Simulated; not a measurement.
# AlN (P6_3mc): mode 12 B1 against carriers, fitted and tested on a withheld row

The database entry behind the starting cell differs from later determinations by our own check (inner coordinate u about 0.002 short), so it need not match the best structure at ambient conditions.

System: AlN (P6_3mc), 2 N and 2 Al in the cell. Cell as run: a = 3.089, b = 3.089, c = 4.943 Å, angles 90.0, 90.0, 120.0°, 4 atoms. From the study “Free carriers and the phonons of AlN (P6_3mc)”.

Method: DFT LDA, scalar-relativistic, plane waves, PAW; PAW set soft_1. Settings shared by all rows: cutoff 420 eV. At 2 and 10 × 10²⁰ cm⁻³ the coarser mesh moves the optical modes by up to 0.45 cm⁻¹, a measure of the error left by the mesh there. The response is adiabatic: the carriers follow the ions at once. Where they cannot, as for a zone-centre mode faster than their scattering, measured shifts differ, and line shapes are not given here. The background stands for dopants without their size, scattering or local bonds, and the cell is that of the neutral crystal, although carriers also change the volume at rest, which would shift the modes as well. Spin-orbit coupling, which splits the valence bands that hold the holes, is left out.

Electrons count positive and holes negative; without the LO-TO term; modes are tracked from the neutral crystal by their patterns, and those within 0.3 cm⁻¹ of each other stand once; the cell of the neutral crystal is kept and the atoms are relaxed where symmetry leaves them free; all runs use 26×26×15 k points and Fermi-Dirac smearing of 0.03 eV.

Computed values, one withheld:

```csv
carriers (10²⁰ cm⁻³),mode 12 B1 (cm⁻¹)
-15,722.23
-10,724.53
-6,726.64
-4,727.73
-2,?
-1,729.32
0,729.81
```

What mode 12 B1 should the row at carriers = -2 10²⁰ cm⁻³ hold? Fit a suitable law to the other rows.

**Law.** No simple law fixes the shift; it is smooth in the density once the band edge is well sampled, so an empirical parabola is fitted to the doped rows. In symbols, ω = c0 + c1 x + c2 x², x in 10²⁰ cm⁻³, with mode 12 B1 in cm⁻¹.

**Fit.** Least squares on 5 rows gives c0 = 729.918, c1 = 0.57364 and c2 = 0.0040004.

```csv
carriers (10²⁰ cm⁻³),computed,fit,computed − fit
-15,722.23,722.213,0.017
-10,724.53,724.582,-0.052
-6,726.64,726.620,0.020
-4,727.73,727.687,0.043
-1,729.32,729.348,-0.028
```

At x = -4 the slope c1 + 2 c2 x is 0.542 cm⁻¹ for each 10²⁰ cm⁻³.

**Prediction.** At carriers = -2 10²⁰ cm⁻³ the law predicts 728.787 cm⁻¹. The computed value is 728.79 cm⁻¹, within one unit of its last digit of the prediction. The row lies between fitted rows, so this is an interpolation. The miss is of the size of the rounding of the printed values.

Wall times in the study that this comes from, which may hold more runs than are used here (LDA, AlN, 4 atoms, cutoff 420 eV), all on 4 threads of Arm Neoverse V1, shared host:

| run | charge | k-mesh | runs | wall time |
| --- | --- | --- | --- | --- |
| cell relaxation | 0 | 9×9×6 | 2 | 1.8 to 6.5 s each |
| relaxation of atoms | 0 to +0.061257 | 26×26×15 | 7 | 15 to 29 s each |
| DFPT phonons | 0 to +0.061257 | 21×21×12 to 26×26×15 | 9 | 74 s to 2.4 min each |

[Logs are printed without paths, hosts, clocks, repeated set-up lines and the standing remarks that a program may print on its own settings, such as how far it seeks lower states.]

[Hosts, paths, dates, database ids (printed as entryN), source tags and the programs' standing remarks are cut or masked in the printed files.]
